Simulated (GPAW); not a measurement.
Consider InCl (Cmcm).

```
In Cl
1.0
     2.16344   -6.10764    0.00000
     2.16344    6.10764    0.00000
     0.00000    0.00000    4.43370
In Cl
2 2
Direct
  0.60970 0.39030 0.25000
  0.39030 0.60970 0.75000
  0.15957 0.84043 0.75000
  0.84043 0.15957 0.25000
```

Absorber: atom 1, with 1 Cl at 2.82 Å and 4 Cl at 3.16 Å (distorted square pyramidal, site symmetry m2m). Method: GPAW, LDA, full core hole (charged cell), 8-atom cell with 6.2 Å between holes, 3×3×3 k points, dipole transitions, Gaussian full width 7.91 eV.

Where do the maxima of the In K edge fall?

Main maxima up to 29 eV above the zero (height): 1.8 eV (1.55) and 16.4 eV (0.87). A K edge sees empty p states on the absorber. 

The In K spectrum (energy from the lowest empty level; intensity scaled to a mean of 1 over the first 20 eV; polarised curves are means over the symmetry-equivalent atoms):

| E (eV) | isotropic | ε ∥ x | ε ∥ y | ε ∥ z |
| --- | --- | --- | --- | --- |
| -2.0 | 0.93 | 1.05 | 0.80 | 0.94 |
| -1.5 | 1.06 | 1.18 | 0.92 | 1.07 |
| -1.0 | 1.18 | 1.31 | 1.04 | 1.20 |
| -0.5 | 1.29 | 1.42 | 1.16 | 1.31 |
| 0.0 | 1.39 | 1.51 | 1.26 | 1.40 |
| 0.5 | 1.47 | 1.57 | 1.35 | 1.48 |
| 1.0 | 1.52 | 1.61 | 1.42 | 1.53 |
| 1.5 | 1.55 | 1.61 | 1.47 | 1.55 |
| 2.0 | 1.55 | 1.59 | 1.50 | 1.55 |
| 2.5 | 1.53 | 1.54 | 1.51 | 1.53 |
| 3.0 | 1.49 | 1.47 | 1.50 | 1.48 |
| 3.5 | 1.43 | 1.39 | 1.47 | 1.42 |
| 4.0 | 1.35 | 1.29 | 1.42 | 1.34 |
| 4.5 | 1.27 | 1.19 | 1.37 | 1.26 |
| 5.0 | 1.19 | 1.10 | 1.30 | 1.17 |
| 5.5 | 1.10 | 1.01 | 1.23 | 1.08 |
| 6.0 | 1.03 | 0.93 | 1.15 | 1.00 |
| 6.5 | 0.96 | 0.86 | 1.08 | 0.92 |
| 7.0 | 0.89 | 0.81 | 1.01 | 0.86 |
| 7.5 | 0.84 | 0.78 | 0.95 | 0.81 |
| 8.0 | 0.80 | 0.76 | 0.89 | 0.77 |
| 8.5 | 0.78 | 0.75 | 0.84 | 0.74 |
| 9.0 | 0.76 | 0.75 | 0.80 | 0.73 |
| 9.5 | 0.75 | 0.76 | 0.77 | 0.72 |
| 10.0 | 0.75 | 0.78 | 0.74 | 0.73 |
| 10.5 | 0.75 | 0.80 | 0.72 | 0.74 |
| 11.0 | 0.76 | 0.82 | 0.71 | 0.75 |
| 11.5 | 0.78 | 0.85 | 0.71 | 0.78 |
| 12.0 | 0.79 | 0.87 | 0.71 | 0.80 |
| 12.5 | 0.81 | 0.88 | 0.72 | 0.82 |
| 13.0 | 0.82 | 0.90 | 0.73 | 0.84 |
| 13.5 | 0.84 | 0.90 | 0.74 | 0.86 |
| 14.0 | 0.85 | 0.91 | 0.76 | 0.88 |
| 14.5 | 0.86 | 0.91 | 0.78 | 0.89 |
| 15.0 | 0.86 | 0.90 | 0.80 | 0.89 |
| 15.5 | 0.87 | 0.89 | 0.82 | 0.90 |
| 16.0 | 0.87 | 0.88 | 0.84 | 0.89 |
| 16.5 | 0.87 | 0.87 | 0.86 | 0.89 |
| 17.0 | 0.87 | 0.85 | 0.88 | 0.88 |
| 17.5 | 0.87 | 0.84 | 0.90 | 0.88 |
| 18.0 | 0.87 | 0.82 | 0.91 | 0.87 |
| 18.5 | 0.86 | 0.80 | 0.93 | 0.86 |
| 19.0 | 0.86 | 0.79 | 0.94 | 0.85 |
| 19.5 | 0.86 | 0.78 | 0.94 | 0.84 |
| 20.0 | 0.85 | 0.78 | 0.95 | 0.84 |
| 20.5 | 0.85 | 0.77 | 0.95 | 0.84 |
| 21.0 | 0.85 | 0.77 | 0.94 | 0.84 |
| 21.5 | 0.85 | 0.78 | 0.93 | 0.84 |
| 22.0 | 0.85 | 0.79 | 0.92 | 0.84 |
| 22.5 | 0.85 | 0.80 | 0.91 | 0.84 |
| 23.0 | 0.85 | 0.81 | 0.89 | 0.85 |
| 23.5 | 0.85 | 0.83 | 0.87 | 0.85 |
| 24.0 | 0.85 | 0.84 | 0.85 | 0.86 |
| 24.5 | 0.85 | 0.86 | 0.83 | 0.86 |
| 25.0 | 0.85 | 0.87 | 0.80 | 0.86 |
| 25.5 | 0.84 | 0.88 | 0.78 | 0.87 |
| 26.0 | 0.84 | 0.89 | 0.75 | 0.87 |
| 26.5 | 0.83 | 0.90 | 0.73 | 0.87 |
| 27.0 | 0.83 | 0.91 | 0.71 | 0.86 |
| 27.5 | 0.82 | 0.91 | 0.69 | 0.86 |
| 28.0 | 0.81 | 0.91 | 0.67 | 0.86 |
| 28.5 | 0.81 | 0.91 | 0.67 | 0.85 |
| 29.0 | 0.81 | 0.90 | 0.66 | 0.85 |
| 29.5 | 0.80 | 0.90 | 0.66 | 0.85 |
| 30.0 | 0.80 | 0.89 | 0.67 | 0.85 |
| 30.5 | 0.81 | 0.89 | 0.68 | 0.85 |
| 31.0 | 0.81 | 0.88 | 0.70 | 0.85 |
| 31.5 | 0.81 | 0.88 | 0.72 | 0.85 |
| 32.0 | 0.82 | 0.87 | 0.74 | 0.85 |

The script folds with a Gaussian, whereas the core hole's own line is a Lorentzian, so the onset is too steep and the first peak too high. The holes are only 6.2 Å apart, so the shape is probably not converged with cell size; no larger cell was run here. The structure is a computed Materials Project entry and may be a hypothetical form.

Wall times of the underlying runs (GPAW, LDA, InCl, cutoff 430 eV), all on 4 MPI ranks of AMD EPYC 9R14 (Zen 4), shared host:

| run | atoms | k-mesh | spectrum's k-mesh | empty bands | core hole | wall time |
| --- | --- | --- | --- | --- | --- | --- |
| SCF | 4 | 6×6×6 | – | – | – | 13 s |
| core-level spectrum | 8 | 3×3×3 | 3×3×3 | 142 | FCH | 40 s |

[Banner, clock and machine lines of the logs are left out without a mark of their own.]

[Logs are printed without paths, hosts, clocks, repeated set-up lines and the standing remarks that a program may print on its own settings, such as how far it seeks lower states.]

[Hosts, paths, dates, database ids (printed as entryN), source tags and the programs' standing remarks are cut or masked in the printed files.]

[Lists of maxima count a maximum above −3 eV only where it reaches 4 % of the highest in the window and stands out from its surroundings by 2 % of it (1.5 % where it reaches 55 %); shoulders and weaker maxima are passed over, and of the rest the first, up to two pre-edge ones and the few strongest are named.]
